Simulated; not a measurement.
# AlP (F-43m): modes against biaxial strain in the (001) plane

Wanted: the shifts of the zone-centre modes of AlP (F-43m) with strain.

Program: an electronic-structure code. Level of theory: DFT PBE, scalar-relativistic, plane waves, PAW; PAW set soft_1. Results are calculated unless marked as measured.

The database entry behind the starting cell differs from later determinations by our own check (0.1 to 0.3 % short, probably kX units), so it need not match the best structure at ambient conditions.

### Step 1. Set-up

It takes space group F-43m (No. 216, cubic). The conventional cell has a = 5.451 Å, b = 5.451 Å, c = 5.451 Å, α = 90.00°, β = 90.00°, γ = 90.00°. Al has 4 P at 2.36 Å nearest. P has 4 Al at 2.36 Å nearest. Farther neighbours are not listed.

### Step 2. Bringing the structure to rest

Harmonic phonons are second derivatives at a point where the forces vanish, and they are wanted at zero stress, so atoms and cell are relaxed first.

input.yaml

```yaml
crystal:
  lattice:
    - [0.0, 2.7255, 2.7255]
    - [2.7255, 0.0, 2.7255]
    - [2.7255, 2.7255, 0.0]
  atoms:
    - { symbol: Al, position: [0.0, 0.0, 0.0] }
    - { symbol: P, position: [0.75, 0.75, 0.75] }
kpoints:
  mp_grid: { grid: [8, 8, 8] }
hamiltonian:
  xc: pbe
  pseudopotentials: { kind: paw, paw: { folder: soft_1 } }
scf:
  occupations: { method: gaussian, width: 0.02 }
output:
  forces: true
  stress: true
  eigenvalues: true
  write_density: true
  write_potential: true
  elf: true
  volumetric_format: npy
relax:
  adjacent_minimum: "off"
  f_tol: 0.005
  max_steps: 80
  cell: { stress_tol: 0.05 }
```

Launch:

```bash
$ dft run input.yaml --threads 4 --pin off --max-ram 10240MiB --backend cpu --events-out ev --progress --plain --runs-dir out
```

Numbers of over 12 decimals in the logs are rounded to 6 here.

Output:

```text
Engine: dft, aarch64-unknown-linux-gnu
Pseudopotentials: kind: paw
Pseudopotential: Al, paw, valence charge 3, recommended cutoff 420 eV (normal), soft_1/Al.paw
Pseudopotential: P, paw, valence charge 5, recommended cutoff 420 eV (normal), soft_1/P.paw
Functional definition: PBE
  parameter kappa = 0.804
  parameter beta = 0.066725
  exchange = pbe_x(kappa = kappa, mu = beta*pi^2/3)
  correlation = pbe_c(beta = beta)
Crystal: 2 atoms, lattice volume = 40.492 Å³
Basis set: ecut = 420 eV, 749 PW (Γ), exchange–correlation on 54×54×54 points (8 copies of the dense FFT grid, shifted against one another)
Bands: 8, of which v1, the nominal top of the filled ones, is band 4 counted from 1 (3 counted from 0)
Symmetry: 24 space group operations
Space group: F-43m (ITA 216), of the structure as read, at distance tolerance 3.4e-5 Å
k-points: 29 of 512 (time reversal used)
Non-local potential: Al, projectors of the file, l = 0: 2, l = 1: 2, l = 2: 1
Non-local potential: P, projectors of the file, l = 0: 2, l = 1: 2, l = 2: 1
PAW form: soft (Blöchl's): semilocal exchange-correlation on the pseudo side does not see the compensation charge
PAW one-centre angular grid: Al, 110 points (default); XC on 64 Gauss nodes
PAW one-centre angular grid: P, 110 points (default); XC on 64 Gauss nodes
Initial density: superposition of atomic densities (chi_scale 0.1, normalization cell, long waves kept (reshape's long-wave potential 0.00 eV rms))
Initial wavefunctions: pseudopotential atomic-orbital guess
Functional: x = pbe(κ = 0.804, μ = 0.219515), c = pbe(β = 0.066725)
SCF iter   1: F=—  HF=-1294.714191 eV  |F-HF|=—  |Δ(HF+E_count)|=         —  Δρ=4.50e-2  dr2=1.06e0  ethr=3.10e-3  ⟨swp⟩=6.4  Hψ=2296  notcnv=0
preconditioner: auto → none  [insulator: Δε(μ)=2.145 eV  Ē_g=10.246 eV  σ=0.020 eV  W_gap=1.00  n_scr=8 (ndim 8)  ℏωp=16.5 eV  f_vac=0.000  D(μ)=0.00/eV (n_scr^D=0)  ε∞_Penn≈3.6]
SCF iter   2: F=—  HF=-1294.450530 eV  |F-HF|=—  |Δ(HF+E_count)|=   2.64e-1  Δρ=1.90e-2  dr2=1.02e-1  ethr=3.10e-3  ⟨swp⟩=3.3  Hψ=738  notcnv=0
SCF iter   3: F=—  HF=-1294.435612 eV  |F-HF|=—  |Δ(HF+E_count)|=   1.49e-2  Δρ=6.34e-3  dr2=1.30e-2  ethr=1.28e-3  ⟨swp⟩=2.0  Hψ=327  notcnv=0
SCF iter   4: F=—  HF=-1294.434386 eV  |F-HF|=—  |Δ(HF+E_count)|=   1.23e-3  Δρ=5.01e-4  dr2=8.80e-5  ethr=1.62e-4  ⟨swp⟩=3.0  Hψ=421  notcnv=0
SCF iter   5: F=—  HF=-1294.434445 eV  |F-HF|=—  |Δ(HF+E_count)|=   5.90e-5  Δρ=6.22e-5  dr2=1.21e-6  ethr=1.10e-6  ⟨swp⟩=2.2  Hψ=337  notcnv=0
SCF iter   6: F=-1294.434446 eV  HF=-1294.434446 eV  |F-HF|=1.27e-8  |Δ(HF+E_count)|=   1.02e-6  Δρ=1.49e-5  dr2=5.23e-8  ethr=1.25e-9  ⟨swp⟩=12.0  Hψ=2008  notcnv=0
SCF 1 converged in 6 iterations: F = -1294.434446 eV  dr2 = 5.23e-8
  greatest PAW one-centre occupation: 0.774 electrons in one spin orbital (limit 2), on the P atom at site 1 (counted from 0), in its partial waves of l = 0
relax step   1: F+E_penalty+E_count = -1294.43444575 eV  Δ(F+E_penalty+E_count) = +0.000e0 eV  max|allowed force component| = 1.619e-16 eV/Å  Δτ_max = 0.0000 Å  P = +2.722 GPa  Ω = 40.492 Å³  (6 SCF iters, dr2 threshold 1.00e-7 eV, accepted)
Crystal: 2 atoms, lattice volume = 41.419 Å³
Basis set: ecut = 420 eV, 869 PW (Γ), exchange–correlation on 54×54×54 points (8 copies of the dense FFT grid, shifted against one another)
Initial density: handed on by an earlier stage of this run
Initial wavefunctions: those handed on with the density
iter 1 solved again at ethr=1.30e-5 eV; its pass at ethr=3.10e-3 eV (dr2=1.04e-3 eV) is discarded
SCF iter   1: F=—  HF=-1294.444410 eV  |F-HF|=—  |Δ(HF+E_count)|=         —  Δρ=1.23e-3  dr2=1.03e-3  ethr=1.30e-5  ⟨swp⟩=2.4  Hψ=2358  notcnv=0
preconditioner: auto → none  [insulator: Δε(μ)=1.602 eV  Ē_g=9.886 eV  σ=0.020 eV  W_gap=1.00  n_scr=8 (ndim 8)  ℏωp=16.3 eV  f_vac=0.000  D(μ)=0.00/eV (n_scr^D=0)  ε∞_Penn≈3.7]
SCF iter   2: F=—  HF=-1294.444113 eV  |F-HF|=—  |Δ(HF+E_count)|=   2.98e-4  Δρ=4.51e-4  dr2=9.49e-5  ethr=1.29e-5  ⟨swp⟩=2.1  Hψ=348  notcnv=0
SCF iter   3: F=—  HF=-1294.444113 eV  |F-HF|=—  |Δ(HF+E_count)|=   3.85e-7  Δρ=1.21e-4  dr2=8.36e-6  ethr=1.19e-6  ⟨swp⟩=2.0  Hψ=321  notcnv=0
SCF iter   4: F=—  HF=-1294.444113 eV  |F-HF|=—  |Δ(HF+E_count)|=   2.06e-7  Δρ=2.68e-5  dr2=2.18e-7  ethr=1.04e-7  ⟨swp⟩=2.4  Hψ=352  notcnv=0
SCF iter   5: F=-1294.444114 eV  HF=-1294.444114 eV  |F-HF|=2.52e-9  |Δ(HF+E_count)|=   2.27e-7  Δρ=1.99e-6  dr2=1.31e-9  ethr=2.50e-9  ⟨swp⟩=10.9  Hψ=1823  notcnv=0
SCF 2 converged in 5 iterations: F = -1294.444114 eV  dr2 = 1.31e-9
  greatest PAW one-centre occupation: 0.773 electrons in one spin orbital (limit 2), on the P atom at site 1 (counted from 0), in its partial waves of l = 0
relax step   2: F+E_penalty+E_count = -1294.44411351 eV  Δ(F+E_penalty+E_count) = -9.668e-3 eV  max|allowed force component| = 1.735e-17 eV/Å  Δτ_max = 0.0000 Å  P = +0.688 GPa  Ω = 41.419 Å³  energy of the carried Pulay correction = -8.072e-5 eV  (5 SCF iters, dr2 threshold 2.00e-7 eV, accepted)
Crystal: 2 atoms, lattice volume = 41.742 Å³
iter 1 solved again at ethr=1.49e-6 eV; its pass at ethr=3.10e-3 eV (dr2=1.19e-4 eV) is discarded
SCF iter   1: F=—  HF=-1294.444823 eV  |F-HF|=—  |Δ(HF+E_count)|=         —  Δρ=4.13e-4  dr2=1.19e-4  ethr=1.49e-6  ⟨swp⟩=2.3  Hψ=2236  notcnv=0
preconditioner: auto → none  [insulator: Δε(μ)=1.626 eV  Ē_g=9.853 eV  σ=0.020 eV  W_gap=1.00  n_scr=8 (ndim 8)  ℏωp=16.3 eV  f_vac=0.000  D(μ)=0.00/eV (n_scr^D=0)  ε∞_Penn≈3.7]
SCF iter   2: F=—  HF=-1294.444810 eV  |F-HF|=—  |Δ(HF+E_count)|=   1.30e-5  Δρ=1.52e-4  dr2=1.10e-5  ethr=1.49e-6  ⟨swp⟩=2.1  Hψ=347  notcnv=0
SCF iter   3: F=—  HF=-1294.444808 eV  |F-HF|=—  |Δ(HF+E_count)|=   2.07e-6  Δρ=4.19e-5  dr2=1.01e-6  ethr=1.37e-7  ⟨swp⟩=2.0  Hψ=320  notcnv=0
SCF iter   4: F=-1294.444808 eV  HF=-1294.444808 eV  |F-HF|=2.35e-8  |Δ(HF+E_count)|=   4.77e-8  Δρ=9.28e-6  dr2=2.64e-8  ethr=2.50e-9  ⟨swp⟩=11.2  Hψ=1855  notcnv=0
SCF 3 converged in 4 iterations: F = -1294.444808 eV  dr2 = 2.64e-8
relax step   3: F+E_penalty+E_count = -1294.44480769 eV  Δ(F+E_penalty+E_count) = -6.942e-4 eV  max|allowed force component| = 4.973e-17 eV/Å  Δτ_max = 0.0000 Å  P = +0.032 GPa  Ω = 41.742 Å³  energy of the carried Pulay correction = -1.085e-4 eV  (4 SCF iters, dr2 threshold 2.00e-7 eV, accepted)
Initial wavefunctions: pseudopotential atomic-orbital guess (no wavefunctions were taken with the density)
iter 1 solved again at ethr=4.63e-7 eV; its pass at ethr=3.10e-3 eV (dr2=3.71e-5 eV) is discarded
SCF iter   1: F=—  HF=-1294.444914 eV  |F-HF|=—  |Δ(HF+E_count)|=         —  Δρ=1.55e-5  dr2=3.60e-8  ethr=4.63e-7  ⟨swp⟩=3.4  Hψ=3065  notcnv=0
eigensolver tolerance schedule: the retry pair's looser diagonalisation over-reported the residual by 1027.46 of it (diagonalisation noise at 0.18 of the residual, at the tolerance the schedule requests for it); recorded, not acted on — ethr = c·dr2/N_el stays at c = 1.0e-1
preconditioner: auto → none  [insulator: Δε(μ)=1.631 eV  Ē_g=9.855 eV  σ=0.020 eV  W_gap=1.00  n_scr=8 (ndim 8)  ℏωp=16.3 eV  f_vac=0.000  D(μ)=0.00/eV (n_scr^D=0)  ε∞_Penn≈3.7]
SCF iter   2: F=—  HF=-1294.444935 eV  |F-HF|=—  |Δ(HF+E_count)|=   2.14e-5  Δρ=8.21e-6  dr2=9.11e-9  ethr=4.50e-10  ⟨swp⟩=2.8  Hψ=396  notcnv=0
SCF iter   3: F=—  HF=-1294.444935 eV  |F-HF|=—  |Δ(HF+E_count)|=   7.14e-8  Δρ=1.30e-6  dr2=1.23e-9  ethr=1.14e-10  ⟨swp⟩=2.0  Hψ=341  notcnv=0
SCF iter   4: F=—  HF=-1294.444935 eV  |F-HF|=—  |Δ(HF+E_count)|=  1.79e-10  Δρ=3.27e-7  dr2=4.52e-11  ethr=1.53e-11  ⟨swp⟩=2.4  Hψ=332  notcnv=0
SCF iter   5: F=-1294.444935 eV  HF=-1294.444935 eV  |F-HF|=2.50e-12  |Δ(HF+E_count)|=  2.59e-11  Δρ=6.56e-8  dr2=1.15e-12  ethr=1.00e-12  ⟨swp⟩=7.1  Hψ=1297  notcnv=0
SCF 4 converged in 5 iterations: F = -1294.444935 eV  dr2 = 1.15e-12
relax step   4: F+E_penalty+E_count = -1294.44493499 eV  Δ(F+E_penalty+E_count) = -1.273e-4 eV  max|allowed force component| = 6.823e-17 eV/Å  Δτ_max = 0.0000 Å  P = +0.038 GPa  Ω = 41.742 Å³  stress off target by 3.76e-2 GPa  SCF on the basis re-selected at this cell (its energy is not comparable with the rows above)  (5 SCF iters)
basis re-selected at this cell: Δ(F+E_penalty+E_count) = -1.273e-4 eV, ΔP = +0.006 GPa vs the last step (what re-selecting the basis moved, of the pressure what is left beyond the Pulay correction that the steps carried, after the strain that the cell walked since its last selection, with what the two solves' SCF thresholds leave and, on support functions, any second-order correction that the steps lacked; it is no m [...]
SCF converged after 5 iterations
Free energy (F): -1294.444935 eV
Harris-Foulkes:  -1294.444935 eV  (|F-HF|=2.50e-12)
Internal energy: -1294.444935 eV  (E = F + TS)
E sigma→0 (E₀):  -1294.444935 eV
Fermi energy:    5.606193 eV
--- Per-component energies (eV) ---
  E_band       = 3.294641
  E_kinetic    = 91.419732
  E_local      = -80.273956  (includes V_loc(G=0)·N_el)
  E_nonlocal   = 42.420859
  E_hartree    = 25.553964
  E_xc         = -110.616964
  E_vxc        = -90.161556  (∫ρ·V_xc dr)
  E_paw        = -1027.671054  (= ΣΔE_a)
  E_vpaw       = -11.218371  (= ΣTr[D̂ρ^β])
  E_aug_tail   = -0.000002  (compensation charges beyond the density's cutoff)
  E_ewald      = -235.277514
  E_smearing   = -0.000000  (= −TS)
  E_closure    = 0.000000  (closes the sum)
  Σ components = -1294.444935   (vs F -1294.444935, Δ=0.00e0)
--- Forces (eV/Å), atoms counted from 1 ---
  atom   1  Al    -0.00000000     0.00000000     0.00000000
  atom   2  P      0.00000000     0.00000000    -0.00000000
  max |Σ_I F_I| component: 3.93e-17 eV/Å
--- Stress (GPa, compression-positive) ---
        0.037603      -0.000000       0.000000
        0.000000       0.037603       0.000000
       -0.000000       0.000000       0.037603
  P = ⅓ Tr σ = 0.0376 GPa (0.376 kbar)
--- Band table (eV; the first three rows and the last of 29) ---
  k-point 0: bands = ["-6.5630", "4.7909", "4.7909", "4.7909", "7.8827", "9.3185", "9.3185", "9.3185"]
  k-point 1: bands = ["-6.3958", "3.5774", "4.6469", "4.6469", "8.3555", "9.5941", "9.5941", "9.7823"]
  k-point 2: bands = ["-5.9264", "1.6663", "4.3596", "4.3596", "8.0190", "9.9014", "9.9014", "11.5640"]
  k-point 28: bands = ["-4.2661", "-0.0580", "1.7185", "2.0667", "9.1071", "10.6056", "10.9127", "11.0834"]
--- Relaxed structure (3 steps of the walk, 3 accepted, 1 SCFs on fresh bases) ---
  F+E_penalty+E_count = -1294.44493499 eV   max|allowed force component| = 6.823e-17 eV/Å   (the final SCF, on the basis selected at the relaxed cell)
  cell:  # Å, volume = 41.7419 Å³
    - [0, 2.753260, 2.753260]
    - [2.753260, 0, 2.753260]
    - [2.753260, 2.753260, 0]
  atoms:
    - { symbol: Al, position: [0, 0, 0] }
    - { symbol: P, position: [0.750000, 0.750000, 0.750000] }
```

Elapsed: 1.8 s, on 4 threads of Arm Neoverse V1, shared host; peak memory 0.3 GiB; 6.3 s of CPU time.

Relaxation path:

| step | energy less that of the first step (eV) | largest force component (eV/Å) | pressure (GPa) | volume (Å³) |
| --- | --- | --- | --- | --- |
| 1 | 0.0000 | 0.0000 | 2.72 | 40.49 |
| 2 | -0.0097 | 0.0000 | 0.69 | 41.42 |
| 3 | -0.0104 | 0.0000 | 0.03 | 41.74 |
| 4* | -0.0105 | 0.0000 | 0.04 | 41.74 |

Relaxation steps marked * repeat the geometry before them on a plane-wave basis chosen anew for their cell, so energy and pressure can jump there.

Forces are held to the 24 operations that the run works with; a distortion that breaks them can't arise in this run.

| conventional cell, symmetrised | before | after | change |
| --- | --- | --- | --- |
| a (Å) | 5.451 | 5.507 | +1.0 % |
| b (Å) | 5.451 | 5.507 | +1.0 % |
| c (Å) | 5.451 | 5.507 | +1.0 % |
| volume (Å³/atom) | 20.25 | 20.87 | +3.1 % |

The relaxed structure:

```
Al P
1.0
     0.00000    2.75326    2.75326
     2.75326    0.00000    2.75326
     2.75326    2.75326    0.00000
Al P
1 1
Direct
  0.00000 0.00000 0.00000
  0.75000 0.75000 0.75000
```

This step gave:

- pressure: 0.03760 GPa
- gap on the k-mesh: 1.631 eV
- volume per atom: 20.87 Å³

Electrostatic potential energy in the ac plane of a cell with a along [110], b along [-110] and c along [001] of the cube at fractional y = 0.000, with atoms of Al and P within 0.2 Å of it. With pseudopotentials it is smooth inside the atoms' cores, unlike the true potential.

Ten even steps from '0' (-42 eV) to '9' (10 eV), each cell a mean:
```
9768999976897689999768
6679999986666799999866
7889999998778899999987
9999999999999999999999
9999999999999999999999
9999999999999999999999
9999999999999999999999
9999999999999999999999
9999877899999998778999
9997312589999973125899
9985000279999850002799
8885000278888850002788
6787312587667873125876
7678767876776787678767
9868999876998689998769
```
Columns run along a (7.8 Å; values clipped at the 3rd and 97th percentile), rows up along c (5.5 Å), edges of the conventional cell, whose origin can differ from the input's. Atoms in or near the plane, at fractional coordinates: Al at (0.50, 0.00), Al at (0.00, 0.00), P at (0.75, 0.25), P at (0.25, 0.25).

ELF in the ac plane of a cell with a along [110], b along [-110] and c along [001] of the cube at fractional y = 0.000, with atoms of Al and P within 0.2 Å of it. It is the smooth field of the valence electrons, not physical close to the nuclei.

Ten even steps from '_' (0.01) to '@' (0.93), each cell a mean:
```
____::====--====--..______::====--====--..__
....::..........::::......::..........::::..
----::..________..::------::..________..::--
::::..____________..::::::..____________..::
..__________________....__________________..
____________________________________________
______..::----..____________..::----..______
____..--**##**==::________..--**##**==::____
__..--**##%%%%##++::____..--**##%%%%##++::__
__::++##**++++##**==..__::++##**++++##**==..
::==####--__..**%%**--::==####--__..**%%**--
--##@@@@==__..##@@%%++--##@@@@==__..##@@%%++
--##@@@@%%++**@@@@@@++--##@@@@%%++**@@@@@@++
__++@@@@@@%%%%@@@@%%::__++@@@@@@%%%%@@@@%%::
--..**%%%%####%%%%--..--..**%%%%####%%%%--..
```
Columns run along a (7.8 Å), rows up along c (5.5 Å), edges of the conventional cell, whose origin can differ from the input's. Atoms in or near the plane, at fractional coordinates: Al at (0.50, 0.00), Al at (0.00, 0.00), P at (0.75, 0.25), P at (0.25, 0.25).

Valence density in the ac plane of a cell with a along [110], b along [-110] and c along [001] of the cube at fractional y = 0.000, with atoms of Al and P within 0.2 Å of it. It is the smooth field of the valence electrons, not physical close to the nuclei.

Ten even steps from '_' (0.02 e/Å³) to '@' (0.74 e/Å³), each cell a mean:
```
__..................____..................__
......__________............__________......
::....____________....::....____________....
....________________......________________..
____________________________________________
____________________________________________
____________________________________________
______..::::::..____________..::::::..______
____..::++****==..________..::++****==..____
____::++##%%%%**--..______::++##%%%%**--..__
__..--##**::==%%++::..__..--##**::==%%++::..
..::++@@##::++@@##--::..::++@@##::++@@##--::
::--++%%@@%%@@@@##==::::--++%%@@%%@@@@##==::
..::==****####**++--....::==****####**++--..
__..::------------::____..::------------::__
```
Columns run along a (7.8 Å), rows up along c (5.5 Å), edges of the conventional cell, whose origin can differ from the input's. Atoms in or near the plane, at fractional coordinates: Al at (0.50, 0.00), Al at (0.00, 0.00), P at (0.75, 0.25), P at (0.25, 0.25).

In this step the volume went from 20.25 to 20.87 Å³/atom.

### Step 3. Tight relaxation

A first tight relaxation and response on 8×8×8 k points, not shown, drew a warning on the mesh, so the tight relaxation is repeated on 12×12×12 points.

input.yaml

```yaml
crystal:
  lattice:
    - [0.0, 2.7535785374, 2.7535785374]
    - [2.7535785374, 0.0, 2.7535785374]
    - [2.7535785374, 2.7535785374, 0.0]
  atoms:
    - { symbol: Al, position: [0.0, 0.0, 0.0] }
    - { symbol: P, position: [0.75, 0.75, 0.75] }
kpoints:
  mp_grid: { grid: [12, 12, 12] }
hamiltonian:
  xc: pbe
  pseudopotentials: { kind: paw, paw: { folder: soft_1 } }
scf:
  occupations: { method: fixed }
output:
  forces: true
  stress: true
  eigenvalues: true
relax:
  adjacent_minimum: "off"
  f_tol: 0.001
  max_steps: 60
  cell: { stress_tol: 0.01 }
```

Output:

```text
[...]
Crystal: 2 atoms, lattice volume = 41.756 Å³
Basis set: ecut = 420 eV, 869 PW (Γ), exchange–correlation on 54×54×54 points (8 copies of the dense FFT grid, shifted against one another)
Bands: 8, of which v1, the nominal top of the filled ones, is band 4 counted from 1 (3 counted from 0)
Symmetry: 24 space group operations
[...]
k-points: 72 of 1728 (time reversal used)
[...]
P = ⅓ Tr σ = 0.0055 GPa (0.055 kbar)
--- Band table (eV; the first three rows and the last of 72) ---
[...]
--- Relaxed structure (1 steps of the walk, 1 accepted, 1 SCFs on fresh bases) ---
[...]
cell:  # Å, volume = 41.7563 Å³
    - [0.0, 2.7535785374, 2.7535785374]
    - [2.7535785374, 0.0, 2.7535785374]
    - [2.7535785374, 2.7535785374, 0.0]
  atoms:
    - { symbol: Al, position: [0.0, 0.0, 0.0] }
    - { symbol: P, position: [0.750000, 0.750000, 0.750000] }
[key lines of the parts left out:]
SCF converged after 5 iterations
Free energy (F): -1294.445861 eV
Fermi energy:    4.786908 eV
```

Elapsed: 1.9 s, on 4 threads; peak memory 0.33 GiB; 7 s of CPU time.

Little changed from the start: no atom moved by 0.005 Å and no cell edge by 0.1 %.

Numbers from this step:

* pressure: 0.005522 GPa
* gap on the k-mesh: 1.632 eV
* volume per atom: 20.88 Å³

The forces vanish by symmetry and the pressure is 0.006 GPa, within the tolerances set. The cell now holds 20.88 Å³/atom.

(Part 1 of 3 ends here.)

[Logs are printed without paths, hosts, clocks, repeated set-up lines and the standing remarks that a program may print on its own settings, such as how far it seeks lower states.]

[Hosts, paths, dates, database ids (printed as entryN), source tags and the programs' standing remarks are cut or masked in the printed files.]
